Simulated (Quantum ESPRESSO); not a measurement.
# SrMn2As2: parallel and opposed starts, part 2 of 2

Does SrMn2As2 prefer parallel or opposed moments, or none?

Quantum ESPRESSO 7.5; LDA; plane waves with GBRV 1.5 LDA potentials, no spin-orbit coupling.

So far, absolute magnetization (μB): step 2 (run 1 (ferro ++)) 5.88.

**3. Run 2 (antiferro +−)**

Input file pw.in:

```
&CONTROL
  calculation = 'scf'
  prefix = 'pwscf'
  outdir = './tmp'
  pseudo_dir = './pseudo'
  disk_io = 'nowf'
/
&SYSTEM
  ibrav = 0
  nat = 5
  ntyp = 4
  ecutwfc = 50
  ecutrho = 350
  nbnd = 34
  occupations = 'smearing'
  smearing = 'fd'
  degauss = 0.00999582
  nspin = 2
  starting_magnetization(1) = 0
  starting_magnetization(2) = 0.2333
  starting_magnetization(3) = -0.2333
  starting_magnetization(4) = 0
/
&ELECTRONS
  conv_thr = 1d-08
  electron_maxstep = 150
  mixing_beta = 0.3
/
ATOMIC_SPECIES
Sr     87.6200 sr_lda_v1.uspp.F.UPF
Mn1    54.9380 mn_lda_v1.5.uspp.F.UPF
Mn2    54.9380 mn_lda_v1.5.uspp.F.UPF
As     74.9216 as_lda_v1.uspp.F.UPF
CELL_PARAMETERS angstrom
   4.0763099881    0.0000000000    0.0000000000
  -2.0381549941    3.5301880034    0.0000000000
   0.0000000000    0.0000000000    7.3514670000
ATOMIC_POSITIONS crystal
Sr      0.0000000000    0.0000000000    0.0000000000
Mn1     0.6666666700    0.3333333300    0.3876830000
Mn2     0.3333333300    0.6666666700    0.6123170000
As      0.6666666700    0.3333333300    0.7179570000
As      0.3333333300    0.6666666700    0.2820430000
K_POINTS automatic
8 8 4 0 0 0
```

On the command line:

```sh
OMP_NUM_THREADS=1 mpirun -n 4 pw.x -nk 4 -in pw.in > pw.out
```

The log of the run:

```text
[banner, memory and clock lines left out]
Program PWSCF v.7.5 starts

     Message from routine setup:
     using ibrav=0 with symmetry is DISCOURAGED, use correct ibrav instead

     bravais-lattice index     =            0
     lattice parameter (alat)  =       7.7031  a.u.
     unit-cell volume          =     713.8972 (a.u.)^3
     number of atoms/cell      =            5
     number of atomic types    =            4
     number of electrons       =        50.00
     number of Kohn-Sham states=           34
     kinetic-energy cutoff     =      50.0000  Ry
     charge density cutoff     =     350.0000  Ry
     scf convergence threshold =      1.0E-08
     mixing beta               =       0.3000
     number of iterations used =            8  plain     mixing
     Exchange-correlation= SLA  PZ   NOGX NOGC
                           (   1   1   0   0   0   0   0)

     celldm(1)=   7.703109  celldm(2)=   0.000000  celldm(3)=   0.000000
     celldm(4)=   0.000000  celldm(5)=   0.000000  celldm(6)=   0.000000

     crystal axes: (cart. coord. in units of alat)
               a(1) = (   1.000000   0.000000   0.000000 )
               a(2) = (  -0.500000   0.866025   0.000000 )
               a(3) = (   0.000000   0.000000   1.803461 )

     reciprocal axes: (cart. coord. in units 2 pi/alat)
               b(1) = (  1.000000  0.577350 -0.000000 )
               b(2) = (  0.000000  1.154701  0.000000 )
               b(3) = (  0.000000 -0.000000  0.554489 )

     PseudoPot. # 1 for Sr read from file:
     sr_lda_v1.uspp.F.UPF
     Pseudo is Ultrasoft + core correction, Zval = 10.0

     PseudoPot. # 2 for Mn read from file:
     mn_lda_v1.5.uspp.F.UPF
     Pseudo is Ultrasoft + core correction, Zval = 15.0

     PseudoPot. # 3 for Mn read from file:
     mn_lda_v1.5.uspp.F.UPF
     Pseudo is Ultrasoft + core correction, Zval = 15.0

     PseudoPot. # 4 for As read from file:
     as_lda_v1.uspp.F.UPF
     Pseudo is Ultrasoft + core correction, Zval =  5.0

     atomic species   valence    mass     pseudopotential
     Sr               10.00    87.62000     Sr( 1.00)
     Mn1              15.00    54.93800     Mn( 1.00)
     Mn2              15.00    54.93800     Mn( 1.00)
     As                5.00    74.92160     As( 1.00)

     Starting magnetic structure
     atomic species   magnetization
     Sr              0.000
     Mn1             0.233
     Mn2            -0.233
     As              0.000

      6 Sym. Ops. (no inversion) found

   Cartesian axes

     site n.     atom                  positions (alat units)
         1        Sr     tau(   1) = (   0.0000000   0.0000000   0.0000000  )
         2        Mn1    tau(   2) = (   0.5000000   0.2886751   0.6991713  )
         3        Mn2    tau(   3) = (  -0.0000000   0.5773503   1.1042900  )
         4        As     tau(   4) = (   0.5000000   0.2886751   1.2948076  )
         5        As     tau(   5) = (  -0.0000000   0.5773503   0.5086536  )

     number of k points=    35  Fermi-Dirac smearing, width (Ry)=  0.0100
                       cart. coord. in units 2pi/alat
        k(    1) = (   0.0000000   0.0000000   0.0000000), wk =   0.0039062
        k(    2) = (   0.0000000   0.0000000   0.1386223), wk =   0.0078125
        k(    3) = (   0.0000000   0.0000000  -0.2772447), wk =   0.0039062
        k(    4) = (   0.0000000   0.1443376   0.0000000), wk =   0.0234375
        k(    5) = (   0.0000000   0.1443376   0.1386223), wk =   0.0234375
        [... 30 further k-points ...]

     Dense  grid:    78887 G-vectors     FFT dimensions: (  45,  45,  90)

     Smooth grid:    34185 G-vectors     FFT dimensions: (  36,  36,  64)

     Check: negative core charge=   -0.000005
     Generating pointlists ...
     new r_m :   0.3174 (alat units)  2.4450 (a.u.) for type    1
     new r_m :   0.2457 (alat units)  1.8927 (a.u.) for type    2
     new r_m :   0.2457 (alat units)  1.8927 (a.u.) for type    3
     new r_m :   0.2457 (alat units)  1.8927 (a.u.) for type    4

     Initial potential from superposition of free atoms

     starting charge      48.9724, renormalised to      50.0000

     negative rho (up, down):  3.177E-02 3.177E-02
     Starting wfcs are   47 randomized atomic wfcs

     Self-consistent Calculation

     iteration #  1     ecut=    50.00 Ry     beta= 0.30
     Davidson diagonalization with overlap
     ethr =  1.00E-02,  avg # of iterations =  2.0

     negative rho (up, down):  3.151E-02 3.151E-02

     total energy              =    -572.11839371 Ry
     estimated scf accuracy    <       1.28456439 Ry

     total magnetization       =    -0.00 Bohr mag/cell
     absolute magnetization    =     6.74 Bohr mag/cell

     iteration #  2     ecut=    50.00 Ry     beta= 0.30
     Davidson diagonalization with overlap
     ethr =  2.57E-03,  avg # of iterations =  2.0

     negative rho (up, down):  3.148E-02 3.148E-02

     total energy              =    -572.23094207 Ry
     estimated scf accuracy    <       0.68201661 Ry

     total magnetization       =    -0.00 Bohr mag/cell
     absolute magnetization    =     6.36 Bohr mag/cell

     [... further iterations left out ...]

     iteration # 17     ecut=    50.00 Ry     beta= 0.30
     Davidson diagonalization with overlap
     ethr =  3.09E-11,  avg # of iterations =  1.3

     negative rho (up, down):  3.201E-02 3.201E-02

     total energy              =    -572.36599666 Ry
     estimated scf accuracy    <       0.00000001 Ry

     total magnetization       =     0.00 Bohr mag/cell
     absolute magnetization    =     7.06 Bohr mag/cell

     iteration # 18     ecut=    50.00 Ry     beta= 0.30
     Davidson diagonalization with overlap
     ethr =  2.10E-11,  avg # of iterations =  1.6

     negative rho (up, down):  3.201E-02 3.201E-02

     Magnetic moment per site  (integrated on atomic sphere of radius R)
     atom   1 (R=0.317)  charge=  8.1415  magn= -0.0000
     atom   2 (R=0.246)  charge= 13.0944  magn=  3.0855
     atom   3 (R=0.246)  charge= 13.0944  magn= -3.0855
     atom   4 (R=0.246)  charge=  2.7307  magn=  0.0142
     atom   5 (R=0.246)  charge=  2.7307  magn= -0.0142

     End of self-consistent calculation

     [... lines left out ...]
     the Fermi energy is     9.4288 ev

!    total energy              =    -572.36599666 Ry
     estimated scf accuracy    <          3.3E-10 Ry
     smearing contrib. (-TS)   =      -0.01256400 Ry
     internal energy E=F+TS    =    -572.35343266 Ry

     The total energy is F=E-TS. E is the sum of the following terms:
     one-electron contribution =    -359.29790225 Ry
     hartree contribution      =     196.37229803 Ry
     xc contribution           =    -133.18465857 Ry
     ewald contribution        =    -276.24316987 Ry

     total magnetization       =     0.00 Bohr mag/cell
     absolute magnetization    =     7.06 Bohr mag/cell

     convergence has been achieved in  18 iterations
```

Run time: 94 s. Hardware: 4 MPI ranks of Intel Xeon 6975P-C (Granite Rapids), shared host; peak memory 0.81 GiB; 6.3 min of CPU time.

Spin moment in the atom's sphere by atom:

| atom | spin moment in the atom's sphere (μB) |
| --- | --- |
| Sr1 | 0.00 |
| Mn2 | 3.09 |
| Mn3 | -3.09 |
| As4 | 0.01 |
| As5 | -0.01 |

This step gave:

```
smearing term TS       : 0.1709 eV
magnetization          : 0 μB
absolute magnetization : 7.063 μB
final state            : antiferromagnetic
```

Spin density in the ac plane at fractional y = 0.333, with atoms of Mn and As within 0.2 Å of it.

Values in e/Å³, 24 rows by 14 columns, each cell a mean:
```
 0.0  0.0  0.0  0.0  0.0  0.0  0.0  0.0  0.0  0.0  0.0  0.0  0.0  0.0
 0.0  0.0  0.0  0.0  0.0  0.0  0.0  0.0  0.0  0.0  0.0  0.0  0.0  0.0
 0.0  0.0  0.0  0.0  0.0  0.0  0.0  0.0  0.0  0.0  0.0  0.0  0.0  0.0
 0.0  0.0  0.0  0.0  0.0  0.0  0.0  0.0  0.0  0.0  0.0  0.0  0.0  0.0
 0.0  0.0  0.0  0.0  0.0  0.0  0.0  0.0  0.0  0.0  0.0  0.0  0.0  0.0
 0.0  0.0  0.0  0.0  0.0  0.0  0.0  0.0  0.0  0.0  0.0  0.0  0.0  0.0
 0.0  0.0  0.0  0.0  0.0  0.0  0.0  0.0  0.0  0.0  0.0  0.0  0.0  0.0
 0.0  0.0  0.0  0.0  0.0  0.0  0.0  0.0  0.0  0.0  0.0  0.0  0.0  0.0
 0.0 -0.1 -0.1 -0.1  0.0  0.0  0.0  0.0  0.0  0.0  0.0  0.0  0.0  0.0
 0.0 -0.1 -0.1 -0.1  0.0  0.0  0.0  0.0  0.0  0.0  0.0  0.0  0.0  0.0
 0.0  0.0 -0.1  0.0  0.0  0.0  0.0  0.0  0.0  0.0  0.0  0.0  0.0  0.0
 0.0  0.0  0.0  0.0  0.0  0.0  0.0  0.1  0.1  0.2  0.1  0.1  0.0  0.0
 0.0  0.0  0.0  0.0  0.0  0.0  0.1  0.3  0.7  1.0  0.7  0.3  0.1  0.0
 0.0  0.0  0.0  0.0  0.0  0.1  0.2  0.7  2.4  3.7  2.4  0.7  0.2  0.1
 0.0  0.0  0.0  0.0  0.0  0.1  0.3  1.1  3.8  4.9  3.8  1.1  0.2  0.1
 0.0  0.0  0.0  0.0  0.0  0.1  0.2  0.7  2.1  3.0  2.1  0.7  0.2  0.0
 0.0  0.0  0.0  0.0  0.0  0.0  0.1  0.2  0.5  0.7  0.5  0.2  0.1  0.0
 0.0  0.0  0.0  0.0  0.0  0.0  0.0  0.1  0.1  0.2  0.1  0.1  0.0  0.0
 0.0  0.0  0.0  0.0  0.0  0.0  0.0  0.0  0.0  0.1  0.0  0.0  0.0  0.0
 0.0  0.0  0.0  0.0  0.0  0.0  0.0  0.0  0.0  0.0  0.0  0.0  0.0  0.0
 0.0  0.0  0.0  0.0  0.0  0.0  0.0  0.0  0.0  0.0  0.0  0.0  0.0  0.0
 0.0  0.0  0.0  0.0  0.0  0.0  0.0  0.0  0.0  0.0  0.0  0.0  0.0  0.0
 0.0  0.0  0.0  0.0  0.0  0.0  0.0  0.0  0.0  0.0  0.0  0.0  0.0  0.0
 0.0  0.0  0.0  0.0  0.0  0.0  0.0  0.0  0.0  0.0  0.0  0.0  0.0  0.0
```
Columns run along a (4.1 Å), rows up along c (7.4 Å). Atoms in or near the plane, at fractional coordinates: Mn at (0.67, 0.39), As at (0.67, 0.72).

Valence density in the ac plane at fractional y = 0.333, with atoms of Mn and As within 0.2 Å of it. It is the smooth field of the valence electrons, not physical close to the nuclei.

Ten steps, logarithmic in the rise over the least value, from '0' (0 e/Å³) to '9' (17 e/Å³), each cell a mean:
```
01110000000000
00100000000000
00000011111110
00000112222211
00001123222221
10001222131222
11011232363222
11111222131222
11111123323321
11111122232221
10001112222211
00000112333211
00000124676421
11111136999631
11111137999731
11111136999631
11111123565321
11111111222111
11111111111111
11111000000000
00100000000000
00100000000000
01110000000000
01110000000000
```
Columns run along a (4.1 Å), rows up along c (7.4 Å). Atoms in or near the plane, at fractional coordinates: Mn at (0.67, 0.39), As at (0.67, 0.72).

**4. Start 3: no spin polarisation**

Input file pw.in:

```
&CONTROL
  calculation = 'scf'
  prefix = 'pwscf'
  outdir = './tmp'
  pseudo_dir = './pseudo'
  disk_io = 'nowf'
/
&SYSTEM
  ibrav = 0
  nat = 5
  ntyp = 3
  ecutwfc = 50
  ecutrho = 350
  nbnd = 34
  occupations = 'smearing'
  smearing = 'fd'
  degauss = 0.00999582
/
&ELECTRONS
  conv_thr = 1d-08
  electron_maxstep = 150
  mixing_beta = 0.3
/
ATOMIC_SPECIES
Sr     87.6200 sr_lda_v1.uspp.F.UPF
Mn     54.9380 mn_lda_v1.5.uspp.F.UPF
As     74.9216 as_lda_v1.uspp.F.UPF
CELL_PARAMETERS angstrom
   4.0763099881    0.0000000000    0.0000000000
  -2.0381549941    3.5301880034    0.0000000000
   0.0000000000    0.0000000000    7.3514670000
ATOMIC_POSITIONS crystal
Sr      0.0000000000    0.0000000000    0.0000000000
Mn      0.6666666700    0.3333333300    0.3876830000
Mn      0.3333333300    0.6666666700    0.6123170000
As      0.6666666700    0.3333333300    0.7179570000
As      0.3333333300    0.6666666700    0.2820430000
K_POINTS automatic
8 8 4 0 0 0
```

The log of the run:

```text
     [... lines left out ...]
Program PWSCF v.7.5 starts
     [... lines left out ...]
     number of atoms/cell      =            5
     [... lines left out ...]
     number of electrons       =        50.00
     number of Kohn-Sham states=           34
     kinetic-energy cutoff     =      50.0000  Ry
     charge density cutoff     =     350.0000  Ry
     scf convergence threshold =      1.0E-08
     [... lines left out ...]
     12 Sym. Ops., with inversion, found
     [... lines left out ...]
     number of k points=    35  Fermi-Dirac smearing, width (Ry)=  0.0100
     [... lines left out ...]
     iteration # 12     ecut=    50.00 Ry     beta= 0.30
     [... lines left out ...]
     the Fermi energy is     9.1473 ev
!    total energy              =    -572.28873302 Ry
     estimated scf accuracy    <          9.7E-09 Ry
     smearing contrib. (-TS)   =      -0.03659416 Ry
     [... lines left out ...]
     convergence has been achieved in  12 iterations
```

Elapsed: 37 s, on 4 MPI ranks; peak memory 0.51 GiB; 2.4 min of CPU time.

Numbers from this step:

| Property | Result |
| --- | --- |
| smearing term TS | 0.4979 eV |
| final state | non-magnetic (no spin polarisation) |

**5. Ranking**

An order is kept where moments of 0.15 μB or more survive with the typed signs; meshes match where a doubled cell samples the same k points as the first cell.

Orders:

| start | final state | typed order kept | energy over the lowest (meV a seeded atom) | largest site moment (μB) | net moment (μB a cell of the first run) | mesh matched | CPU time (s) |
| --- | --- | --- | --- | --- | --- | --- | --- |
| ferro ++ | ferromagnetic | yes | 179.1 | 2.565 | 5.402 | yes | 308 |
| antiferro +- | antiferromagnetic | yes | 0 | 3.086 | 0 | yes | 375.1 |
| no spin polarisation | non-magnetic | - | 525.6 | 0 | 0 | yes | 143.6 |

**6. What came out**

```json
{
  "lowest state found": "antiferromagnetic (from antiferro +-)",
  "largest site moment": "3.09 μB",
  "next state with moments": "ferromagnetic, 179 meV a seeded atom higher",
  "state without moments": "526 meV a seeded atom higher"
}
```

What this shows: The smearing terms TS of the orders run from 85 to 143 meV a seeded atom, so the differences would change at a smaller width: an order with a larger TS is lowered more by the smearing. This is the lowest of 3 collinear or spinless starts, no proof of the ground state. A computed site moment is spin alone and hangs on the region that is counted: the program's spheres do not touch and miss the tail of the moment. Measured moments hold any orbital part as well, and belong to the order of the sample, which need not be the order of this run. Energies are free energies at an electronic temperature of 1580 K, which lowers moments and differences where the moments are itinerant.

Computed beside measured:

| quantity | measured | in the sphere |
| --- | --- | --- |
| moment (Mn) (μB) | 3.6 | 3.09 (-14.3 %) |

Measured values from arxiv:2112.00836 (2021).

**Verdict.** The moment is off by -14.3 %. No cell relaxation is part of this session.

[Logs and program files are shortened in this print: banners, set-up blocks, solver, clock and traceback lines can be left out without a mark of their own.]

[Logs are printed without paths, hosts, clocks, repeated set-up lines and the standing remarks that a program may print on its own settings, such as how far it seeks lower states.]

[Hosts, paths, dates, database ids (printed as entryN), source tags and the programs' standing remarks are cut or masked in the printed files.]

[Where a cell is said to come from a database of computed structures, the database is the Materials Project.]
